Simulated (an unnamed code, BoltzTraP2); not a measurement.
# NaLaS2: deformation potentials from strained cells

Aim: how do the band edges of NaLaS2 move and split under small strains? The cell was relaxed beforehand at this level; its volume lies 6.4 % under that of the starting entry.

Calculated with the unnamed code; DFT LDA, scalar-relativistic, plane waves, PAW.

### Step 1. The structure

Symmetry: R-3m, No. 166, trigonal system. Conventional cell: a = 4.152 Å, b = 4.152 Å, c = 19.159 Å, α = 90.00°, β = 90.00°, γ = 120.00°. Na has 6 S at 2.92 Å nearest. Nearest to La lie 6 S at 2.84 Å. Nearest to S lie 3 La at 2.84 Å and 3 Na at 2.92 Å. Farther neighbours and most contacts between anions are not listed.

### Step 2. Tight relaxation

The runs that follow take small differences, which need a base closer to rest than an ordinary relaxation gives.

File input.yaml:

```yaml
crystal:
  lattice:
    - [2.076206865, 1.1986985924, 6.3862714977]
    - [-2.076206865, 1.1986985924, 6.3862714977]
    - [0.0, -2.3973971848, 6.3862714977]
  atoms:
    - { symbol: Na, position: [0.5, 0.5, 0.5] }
    - { symbol: La, position: [1.0, 0.0, 0.0] }
    - { symbol: S, position: [0.7464503156, 0.7464503156, 0.7464503156] }
    - { symbol: S, position: [0.2535496844, 0.2535496844, 0.2535496844] }
kpoints:
  mp_grid: { grid: [9, 9, 9] }
hamiltonian:
  xc: lda
scf:
  occupations: { method: fixed }
output:
  forces: true
  stress: true
  eigenvalues: true
relax:
  adjacent_minimum: "off"
  f_tol: 0.001
  max_steps: 60
  cell: { stress_tol: 0.01 }
```

Started as:

```
dft run input.yaml --threads 2 --pin off --max-ram 5120MiB --backend cpu --events-out ev --progress --plain --runs-dir out
```

Numbers of over 12 decimals in the logs are rounded to 6 here.

The program printed:

```text
[...]
cell:  # Å, volume = 95.3629 Å³
    - [2.076207, 1.198699, 6.3862714977]
    - [-2.076207, 1.198699, 6.3862714977]
    - [0.0, -2.397397, 6.3862714977]
  atoms:
    - { symbol: Na, position: [0.500000, 0.500000, 0.5] }
    - { symbol: La, position: [1.0, 0.0, -5.551115123125783e-17] }
    - { symbol: S, position: [0.746450, 0.746450, 0.746450] }
    - { symbol: S, position: [0.2535496844, 0.2535496844, 0.2535496844] }
[key lines of the parts left out:]
SCF converged after 6 iterations
Free energy (F): -9289.278482 eV
Fermi energy:    5.753126 eV
P = ⅓ Tr σ = -0.0036 GPa (-0.036 kbar)
```

The job ended after 8.1 s (2 threads of Arm Neoverse V2, shared host; peak memory 0.45 GiB).

Little changed from the start: no atom moved by 0.005 Å and no cell edge by 0.1 %.

Numbers from this step:

| Item | Value |
| --- | --- |
| free energy | -9289.2785 eV |
| pressure | -0.003616 GPa |
| energy per atom | -2322.3196 eV |
| volume per atom | 23.84 Å³ |
| VBM k | 0, 0.1111, 0.1111 |
| CBM k | 0.1111, -0.4444, -0.4444 |
| gap on the ground-state mesh | 2.378 eV |
| direct gap on the ground-state mesh | 2.773 eV |

### Step 3. Effective masses

Central differences along 13 directions give the curvature at each extremum. Two step lengths are used, which the caption names.

input.yaml, the sections that differ from step 2:

```yaml
scf:
  occupations: { method: gaussian, width: 0.01 }
  n_extra_bands: 10
output:
  eigenvalues: true
  eigenstates:
    kpoints:
      - [0.0, -0.5, -0.5]
      - [0.002643509, -0.502643509, -0.5]
      - [0.00152623, -0.49847377, -0.503052461]
      - [0.008131253, -0.491868747, -0.491868747]
      - [0.002948451, -0.500790035, -0.502158416]
      - [0.000790035, -0.502948451, -0.497841584]
      - [0.007618907, -0.496119578, -0.494250336]
      - [-0.003880422, -0.507618907, -0.505749664]
      [... 151 more points cut here ...]
checkpoint:
  read: start.run
  write: ck
  compress: false
  write_wavefunctions: false
  write_every: 100000
# crystal, kpoints, hamiltonian: as in step 2
# relax: removed
```

The program printed:

```text
[...]
Crystal: 4 atoms, lattice volume = 95.363 Å³
Basis set: ecut = 420 eV, 1833 PW (Γ), FFT grids on a1−a3, a2−a3, a3
Bands: 26, of which v1, the nominal top of the filled ones, is band 16 counted from 1 (15 counted from 0)
Symmetry: 12 space group operations
[...]
k-points: 85 of 729
[...]
--- Band table (eV; the first three rows and the last of 85) ---
  k-point 0: bands = [... 12 lower, 4.1345, 5.6489, 5.6489, 5.7179, 9.4114, 9.4114, 9.4306, 9.7119, ... 6 higher]
  k-point 1: bands = [... 12 lower, 4.1853, 5.2688, 5.5722, 5.7371, 9.0899, 9.4494, 9.6331, 9.7213, ... 6 higher]
  k-point 2: bands = [... 12 lower, 4.2743, 4.5179, 5.4528, 5.6231, 8.9037, 9.4862, 9.5503, 9.7397, ... 6 higher]
  k-point 84: bands = [... 12 lower, 4.2857, 4.9119, 5.2308, 5.4185, 9.0004, 9.5130, 9.5614, 9.6879, ... 6 higher]
[key lines of the parts left out:]
SCF converged after 2 iterations
Free energy (F): -9289.278482 eV
Fermi energy:    6.942047 eV
```

Wall time 7.2 s (2 threads); peak memory 0.45 GiB; 14 s of CPU time.

This step gave:

* gap: 2.330 eV
* least direct gap at the extrema: 2.749 eV

Principal masses from central differences at 0.008 and 0.03 1/Å; none where several bands meet, where no mass tensor could be fitted or where the gap at the point is too small for a parabola. Band extrema:

```csv
band,point,k1,k2,k3,valleys in the zone,degeneracy,E - E_VBM (eV),direct gap there (eV),m1 (m_e),m2 (m_e),m3 (m_e),DOS mass of one valley (m_e),conductivity mass (m_e),non-parabolicity (1/eV)
conduction,F,0,-0.5,-0.5,3,1,2.33,2.749,0.406,0.479,1.78,0.702,0.587,-
valence,Γ-S_0 0.23,-6.00e-4,0.0798,-0.0803,6,1,0,3.276,0.822,1.2,22.2,2.8,1.43,-
valence,"(0.29,0.5,0.71)",0.2874,-0.5,-0.2874,6,1,-0.0964,3.15,0.61,1.44,2.1,1.23,1.07,-
```

The refined gap is 2.330 eV, 48 meV under the value on the ground-state mesh, which misses an extremum. Spin–orbit coupling is left out, and with these heavy atoms it can move the edges and change the masses.

### Step 4. Strained cell: uniform, +0.5 %

Uniform scaling of the cell gives the volume potentials and the stiffness against it.

The cell differs from the one that the last finished run ended in (a 6.821 → 6.856 Å, b 6.821 → 6.856 Å, c 6.821 → 6.856 Å).

File input.yaml:

```yaml
crystal:
  lattice:
    - [2.0865878993, 1.2046920854, 6.4182028552]
    - [-2.0865878993, 1.2046920854, 6.4182028552]
    - [0.0, -2.4093841707, 6.4182028552]
  atoms:
    - { symbol: Na, position: [0.5, 0.5, 0.5] }
    - { symbol: La, position: [1.0, 0.0, 0.0] }
    - { symbol: S, position: [0.7464503156, 0.7464503156, 0.7464503156] }
    - { symbol: S, position: [0.2535496844, 0.2535496844, 0.2535496844] }
kpoints:
  mp_grid: { grid: [6, 6, 6] }
hamiltonian:
  xc: lda
scf:
  occupations: { method: gaussian, width: 0.01 }
  n_extra_bands: 7
output:
  forces: true
  stress: true
  eigenvalues: true
  eigenstates:
    kpoints:
      - [0.0, 0.5, 0.5]
      - [0.5, 0.0, 0.5]
      - [0.5, 0.5, 0.0]
      - [0.000639745, -0.079826654, 0.080284216]
      - [0.000639745, 0.080284216, -0.079826654]
      - [-0.079826654, 0.000639745, 0.080284216]
      - [0.080284216, 0.000639745, -0.079826654]
      - [-0.079826654, 0.080284216, 0.000639745]
      - [0.080284216, -0.079826654, 0.000639745]
  write_potential: true
  volumetric_format: npy
relax:
  adjacent_minimum: "off"
  f_tol: 0.002
  max_steps: 30
```

The program printed:

```text
[...]
--- Relaxed structure (4 steps of the walk, 3 accepted, 0 SCFs on fresh bases) ---
  F+E_penalty+E_count = -9289.27479868 eV   max|allowed force component| = 8.754e-4 eV/Å
  atoms:
    - { symbol: Na, position: [0.500000, 0.500000, 0.500000] }
    - { symbol: La, position: [1.0, 1.1102230246251565e-16, 0.0] }
    - { symbol: S, position: [0.745784, 0.745784, 0.745784] }
    - { symbol: S, position: [0.254216, 0.254216, 0.254216] }
[key lines of the parts left out:]
SCF converged after 2 iterations
Free energy (F): -9289.274799 eV
Fermi energy:    6.795557 eV
P = ⅓ Tr σ = -0.6873 GPa (-6.873 kbar)
```

The job ended after 6.5 s (2 threads; peak memory 0.39 GiB).

Step by step:

```csv
step,energy less that of the first step (eV),largest force component (eV/Å)
1,0.0000,0.0874
2,0.0006,0.1086
3,-0.0011,0.0009
4,-0.0011,0.0009
```

Relaxation step 2 was tried and not accepted.

Forces are held to the 12 operations that the run works with; a distortion that breaks them can't arise in this run.

The atoms that moved most (Å):

```csv
atom,dx,dy,dz,length
S4,0.000,0.000,0.013,0.013
S3,0.000,0.000,-0.013,0.013
```

Final coordinates:

```
Na La S
1.0
     2.08659    1.20469    6.41820
    -2.08659    1.20469    6.41820
     0.00000   -2.40938    6.41820
Na La S
1 1 2
Direct
  0.50000 0.50000 0.50000
  0.00000 0.00000 0.00000
  0.74578 0.74578 0.74578
  0.25422 0.25422 0.25422
```

From the run's Fermi level; bands 1 to 16 are filled. Levels at the listed points:

```csv
k1,k2,k3,band 14 (eV),band 15 (eV),band 16 (eV),band 17 (eV),band 18 (eV),band 19 (eV)
0,0.5,0.5,-2.057,-1.677,-1.597,1.189,2.431,2.54
0.5,0,0.5,-2.057,-1.677,-1.597,1.189,2.431,2.54
0.5,0.5,0,-2.057,-1.677,-1.597,1.189,2.431,2.54
6.00e-4,-0.0798,0.0803,-1.822,-1.462,-1.182,2.092,2.474,2.677
6.00e-4,0.0803,-0.0798,-1.822,-1.462,-1.182,2.092,2.474,2.677
-0.0798,6.00e-4,0.0803,-1.822,-1.462,-1.182,2.092,2.474,2.677
0.0803,6.00e-4,-0.0798,-1.822,-1.462,-1.182,2.092,2.474,2.677
-0.0798,0.0803,6.00e-4,-1.822,-1.462,-1.182,2.092,2.474,2.677
0.0803,-0.0798,6.00e-4,-1.822,-1.462,-1.182,2.092,2.474,2.677
```

The pressure is -0.69 GPa.

### Step 5. Strained cell: uniform, -0.5 %

The opposite sign, so that central differences cancel the even orders.

The cell differs from the one that the last finished run ended in (a 6.856 → 6.787 Å, b 6.856 → 6.787 Å, c 6.856 → 6.787 Å).

input.yaml, as its differences from that of step 4:

```diff
@@ -2,5 +2,5 @@
   lattice:
-    - [2.0865878993, 1.2046920854, 6.4182028552]
-    - [-2.0865878993, 1.2046920854, 6.4182028552]
-    - [0.0, -2.4093841707, 6.4182028552]
+    - [2.0658258307, 1.1927050994, 6.3543401402]
+    - [-2.0658258307, 1.1927050994, 6.3543401402]
+    - [0.0, -2.3854101989, 6.3543401402]
   atoms:
```

The program printed:

```text
[...]
Crystal: 4 atoms, lattice volume = 93.940 Å³
Basis set: ecut = 420 eV, 1815 PW (Γ), FFT grids on a1−a2, a2, −a2+a3
Bands: 23, of which v1, the nominal top of the filled ones, is band 16 counted from 1 (15 counted from 0)
Symmetry: 12 space group operations
[...]
k-points: 32 of 216
[...]
--- Relaxed structure (4 steps of the walk, 3 accepted, 0 SCFs on fresh bases) ---
  F+E_penalty+E_count = -9289.27466977 eV   max|allowed force component| = 1.064e-3 eV/Å
  atoms:
    - { symbol: Na, position: [0.500000, 0.500000, 0.500000] }
    - { symbol: La, position: [1.0, -5.551115123125783e-17, -5.551115123125783e-17] }
    - { symbol: S, position: [0.747089, 0.747089, 0.747089] }
    - { symbol: S, position: [0.252911, 0.252911, 0.252911] }
[key lines of the parts left out:]
SCF converged after 3 iterations
Free energy (F): -9289.274670 eV
Fermi energy:    7.070266 eV
P = ⅓ Tr σ = 0.7465 GPa (7.465 kbar)
```

Elapsed: 6.5 s, on 2 threads; peak memory 0.4 GiB.

The steps of the relaxation:

```csv
step,energy less that of the first step (eV),largest force component (eV/Å)
1,0.0000,0.0900
2,0.0009,0.1221
3,-0.0011,0.0011
4,-0.0011,0.0011
```

Relaxation step 2 was tried and not accepted.

Forces are held to the 12 operations that the run works with; a distortion that breaks them can't arise in this run.

The atoms that moved most (Å):

```csv
atom,dx,dy,dz,length
S4,0.000,0.000,-0.012,0.012
S3,0.000,0.000,0.012,0.012
```

The relaxed structure:

```
Na La S
1.0
     2.06583    1.19271    6.35434
    -2.06583    1.19271    6.35434
     0.00000   -2.38541    6.35434
Na La S
1 1 2
Direct
  0.50000 0.50000 0.50000
  0.00000 0.00000 0.00000
  0.74709 0.74709 0.74709
  0.25291 0.25291 0.25291
```

From the run's Fermi level; bands 1 to 16 are filled. Levels at the listed points:

```csv
k1,k2,k3,band 14 (eV),band 15 (eV),band 16 (eV),band 17 (eV),band 18 (eV),band 19 (eV)
0,0.5,0.5,-2.057,-1.644,-1.563,1.147,2.521,2.64
0.5,0,0.5,-2.057,-1.644,-1.563,1.147,2.521,2.64
0.5,0.5,0,-2.057,-1.644,-1.563,1.147,2.521,2.64
6.00e-4,-0.0798,0.0803,-1.79,-1.423,-1.139,2.138,2.545,2.779
6.00e-4,0.0803,-0.0798,-1.79,-1.423,-1.139,2.138,2.545,2.779
-0.0798,6.00e-4,0.0803,-1.79,-1.423,-1.139,2.138,2.545,2.779
0.0803,6.00e-4,-0.0798,-1.79,-1.423,-1.139,2.138,2.545,2.779
-0.0798,0.0803,6.00e-4,-1.79,-1.423,-1.139,2.138,2.545,2.779
0.0803,-0.0798,6.00e-4,-1.79,-1.423,-1.139,2.138,2.545,2.779
```

The pressure is 0.75 GPa.

### Step 6. Strained cell: along x, +0.5 %

A stretch along x gives the potentials and stresses for that axis.

The cell differs from the one that the last finished run ended in (a 6.787 → 6.825 Å, b 6.787 → 6.825 Å, c 6.787 → 6.821 Å).

input.yaml, as its differences from that of step 5:

```diff
@@ -2,5 +2,5 @@
   lattice:
-    - [2.0658258307, 1.1927050994, 6.3543401402]
-    - [-2.0658258307, 1.1927050994, 6.3543401402]
-    - [0.0, -2.3854101989, 6.3543401402]
+    - [2.0865878993, 1.1986985924, 6.3862714977]
+    - [-2.0865878993, 1.1986985924, 6.3862714977]
+    - [0.0, -2.3973971848, 6.3862714977]
   atoms:
```

The program printed:

```text
[...]
Crystal: 4 atoms, lattice volume = 95.840 Å³
Basis set: ecut = 420 eV, 1841 PW (Γ), FFT grids on a1−a2, a2, −a2+a3
Bands: 23, of which v1, the nominal top of the filled ones, is band 16 counted from 1 (15 counted from 0)
Symmetry: 4 space group operations
[...]
k-points: 68 of 216
[...]
--- Relaxed structure (4 steps of the walk, 3 accepted, 0 SCFs on fresh bases) ---
  F+E_penalty+E_count = -9289.27719701 eV   max|allowed force component| = 1.375e-3 eV/Å
  atoms:
    - { symbol: Na, position: [0.5, 0.5, 0.5] }
    - { symbol: La, position: [1.0, 0.0, 5.551115123125783e-17] }
    - { symbol: S, position: [0.745811, 0.745811, 0.747061] }
    - { symbol: S, position: [0.254189, 0.254189, 0.252939] }
[key lines of the parts left out:]
SCF converged after 3 iterations
Free energy (F): -9289.277197 eV
Fermi energy:    6.889820 eV
P = ⅓ Tr σ = -0.2617 GPa (-2.617 kbar)
```

Elapsed: 13 s, on 2 threads; peak memory 0.44 GiB; 25 s of CPU time.

Relaxation path:

```csv
step,energy less that of the first step (eV),largest force component (eV/Å)
1,0.0000,0.0289
2,0.0000,0.0372
3,-0.0002,0.0014
4,-0.0002,0.0014
```

Relaxation step 2 was tried and not accepted.

Forces are held to the 4 operations that the run works with; a distortion that breaks them can't arise in this run.

The relaxed structure:

```cif
data_structure
_symmetry_space_group_name_H-M 'P 1'
_symmetry_Int_Tables_number 1
_cell_length_a 6.8246
_cell_length_b 6.8246
_cell_length_c 6.8214
_cell_angle_alpha 35.477
_cell_angle_beta 35.477
_cell_angle_gamma 35.606
_cell_volume 95.84
loop_
_atom_site_label
_atom_site_type_symbol
_atom_site_fract_x
_atom_site_fract_y
_atom_site_fract_z
_atom_site_occupancy
Na1 Na 0.50000 0.50000 0.50000 1
La2 La 0.00000 0.00000 0.00000 1
S3 S 0.74581 0.74581 0.74706 1
S4 S 0.25419 0.25419 0.25294 1
```

From the run's Fermi level; bands 1 to 16 are filled. Levels at the listed points:

```csv
k1,k2,k3,band 14 (eV),band 15 (eV),band 16 (eV),band 17 (eV),band 18 (eV),band 19 (eV)
0,0.5,0.5,-2.046,-1.669,-1.587,1.174,2.455,2.569
0.5,0,0.5,-2.046,-1.669,-1.587,1.174,2.455,2.569
0.5,0.5,0,-2.06,-1.683,-1.581,1.181,2.457,2.565
6.00e-4,-0.0798,0.0803,-1.815,-1.454,-1.168,2.106,2.485,2.706
6.00e-4,0.0803,-0.0798,-1.815,-1.454,-1.168,2.106,2.484,2.706
-0.0798,6.00e-4,0.0803,-1.815,-1.454,-1.168,2.106,2.485,2.706
0.0803,6.00e-4,-0.0798,-1.815,-1.454,-1.168,2.106,2.484,2.706
-0.0798,0.0803,6.00e-4,-1.816,-1.452,-1.167,2.1,2.505,2.703
0.0803,-0.0798,6.00e-4,-1.816,-1.452,-1.167,2.1,2.505,2.703
```

### Step 7. Strained cell: along x, -0.5 %

The same strain reversed: the difference of the two runs gives the linear term.

The cell differs from the one that the last finished run ended in (γ 35.6 → 35.3°; other edges change by under 0.2 %).

input.yaml, as its differences from that of step 6:

```diff
@@ -2,4 +2,4 @@
   lattice:
-    - [2.0865878993, 1.1986985924, 6.3862714977]
-    - [-2.0865878993, 1.1986985924, 6.3862714977]
+    - [2.0658258307, 1.1986985924, 6.3862714977]
+    - [-2.0658258307, 1.1986985924, 6.3862714977]
     - [0.0, -2.3973971848, 6.3862714977]
```

The program printed:

```text
[...]
Crystal: 4 atoms, lattice volume = 94.886 Å³
Basis set: ecut = 420 eV, 1821 PW (Γ), FFT grids on a1−a2, a2, −a2+a3
Bands: 23, of which v1, the nominal top of the filled ones, is band 16 counted from 1 (15 counted from 0)
Symmetry: 4 space group operations
[...]
k-points: 68 of 216
[...]
--- Relaxed structure (4 steps of the walk, 3 accepted, 0 SCFs on fresh bases) ---
  F+E_penalty+E_count = -9289.27716266 eV   max|allowed force component| = 1.342e-3 eV/Å
  atoms:
    - { symbol: Na, position: [0.500000, 0.500000, 0.500000] }
    - { symbol: La, position: [1.0, -5.551115123125783e-17, 0.0] }
    - { symbol: S, position: [0.747086, 0.747086, 0.745815] }
    - { symbol: S, position: [0.252914, 0.252914, 0.254185] }
[key lines of the parts left out:]
SCF converged after 3 iterations
Free energy (F): -9289.277163 eV
Fermi energy:    6.970180 eV
P = ⅓ Tr σ = 0.2716 GPa (2.716 kbar)
```

Run time: 13 s. Hardware: 2 threads; peak memory 0.44 GiB.

The steps of the relaxation:

```csv
step,energy less that of the first step (eV),largest force component (eV/Å)
1,0.0000,0.0287
2,0.0000,0.0377
3,-0.0002,0.0013
4,-0.0002,0.0013
```

Relaxation step 2 was tried and not accepted.

The run keeps the 4 symmetry operations that it works with, so distortions that break them were not tested.

The relaxed structure:

```
Na La S
1.0
     2.06583    1.19870    6.38627
    -2.06583    1.19870    6.38627
     0.00000   -2.39740    6.38627
Na La S
1 1 2
Direct
  0.50000 0.50000 0.50000
  0.00000 0.00000 0.00000
  0.74709 0.74709 0.74581
  0.25291 0.25291 0.25419
```

From the run's Fermi level; bands 1 to 16 are filled. Levels at the listed points:

```csv
k1,k2,k3,band 14 (eV),band 15 (eV),band 16 (eV),band 17 (eV),band 18 (eV),band 19 (eV)
0,0.5,0.5,-2.064,-1.65,-1.571,1.166,2.499,2.612
0.5,0,0.5,-2.064,-1.65,-1.571,1.166,2.499,2.612
0.5,0.5,0,-2.052,-1.635,-1.577,1.158,2.497,2.617
6.00e-4,-0.0798,0.0803,-1.794,-1.427,-1.151,2.126,2.538,2.752
6.00e-4,0.0803,-0.0798,-1.794,-1.427,-1.151,2.126,2.538,2.752
-0.0798,6.00e-4,0.0803,-1.794,-1.427,-1.151,2.126,2.538,2.752
0.0803,6.00e-4,-0.0798,-1.794,-1.427,-1.151,2.126,2.538,2.752
-0.0798,0.0803,6.00e-4,-1.793,-1.43,-1.151,2.134,2.516,2.755
0.0803,-0.0798,6.00e-4,-1.793,-1.43,-1.151,2.134,2.516,2.755
```

First to last step the energy falls by 0.000 eV; the largest move, 0.005 Å, is that of S3 and 1 other atom alike.

### Step 8. Strained cell: along z, +0.5 %

A stretch along z gives the potentials and stresses for that axis.

The cell differs from the one that the last finished run ended in (a 6.818 → 6.851 Å, b 6.818 → 6.851 Å, c 6.821 → 6.851 Å).

input.yaml, as its differences from that of step 7:

```diff
@@ -2,5 +2,5 @@
   lattice:
-    - [2.0658258307, 1.1986985924, 6.3862714977]
-    - [-2.0658258307, 1.1986985924, 6.3862714977]
-    - [0.0, -2.3973971848, 6.3862714977]
+    - [2.076206865, 1.1986985924, 6.4182028552]
+    - [-2.076206865, 1.1986985924, 6.4182028552]
+    - [0.0, -2.3973971848, 6.4182028552]
   atoms:
```

The program printed:

```text
[...]
Crystal: 4 atoms, lattice volume = 95.840 Å³
Basis set: ecut = 420 eV, 1833 PW (Γ), FFT grids on a1−a2, a2, −a2+a3
Bands: 23, of which v1, the nominal top of the filled ones, is band 16 counted from 1 (15 counted from 0)
Symmetry: 12 space group operations
[...]
k-points: 32 of 216
[...]
--- Relaxed structure (4 steps of the walk, 3 accepted, 0 SCFs on fresh bases) ---
  F+E_penalty+E_count = -9289.27752860 eV   max|allowed force component| = 1.119e-4 eV/Å
  atoms:
    - { symbol: Na, position: [0.5, 0.5, 0.5] }
    - { symbol: La, position: [1.0, 0.0, 5.551115123125783e-17] }
    - { symbol: S, position: [0.746216, 0.746216, 0.746216] }
    - { symbol: S, position: [0.253784, 0.253784, 0.253784] }
[key lines of the parts left out:]
SCF converged after 3 iterations
Free energy (F): -9289.277529 eV
Fermi energy:    6.876517 eV
P = ⅓ Tr σ = -0.1746 GPa (-1.746 kbar)
```

The job ended after 6.5 s (2 threads; peak memory 0.39 GiB).

From the run's Fermi level; bands 1 to 16 are filled. Levels at the listed points:

```csv
k1,k2,k3,band 14 (eV),band 15 (eV),band 16 (eV),band 17 (eV),band 18 (eV),band 19 (eV)
0,0.5,0.5,-2.069,-1.65,-1.587,1.175,2.471,2.584
0.5,0,0.5,-2.069,-1.65,-1.587,1.175,2.471,2.584
0.5,0.5,0,-2.069,-1.65,-1.587,1.175,2.471,2.584
6.00e-4,-0.0798,0.0803,-1.802,-1.439,-1.168,2.115,2.511,2.723
6.00e-4,0.0803,-0.0798,-1.802,-1.439,-1.168,2.115,2.511,2.723
-0.0798,6.00e-4,0.0803,-1.802,-1.439,-1.168,2.115,2.511,2.723
0.0803,6.00e-4,-0.0798,-1.802,-1.439,-1.168,2.115,2.511,2.723
-0.0798,0.0803,6.00e-4,-1.802,-1.439,-1.168,2.115,2.511,2.723
0.0803,-0.0798,6.00e-4,-1.802,-1.439,-1.168,2.115,2.511,2.723
```

(Continued in part 2 of 2.)

[Launcher and loader lines and one remark on files are left out of these logs.]

[Logs are printed without paths, hosts, clocks, repeated set-up lines and the standing remarks that a program may print on its own settings, such as how far it seeks lower states.]

[Hosts, paths, dates, database ids (printed as entryN), source tags and the programs' standing remarks are cut or masked in the printed files.]
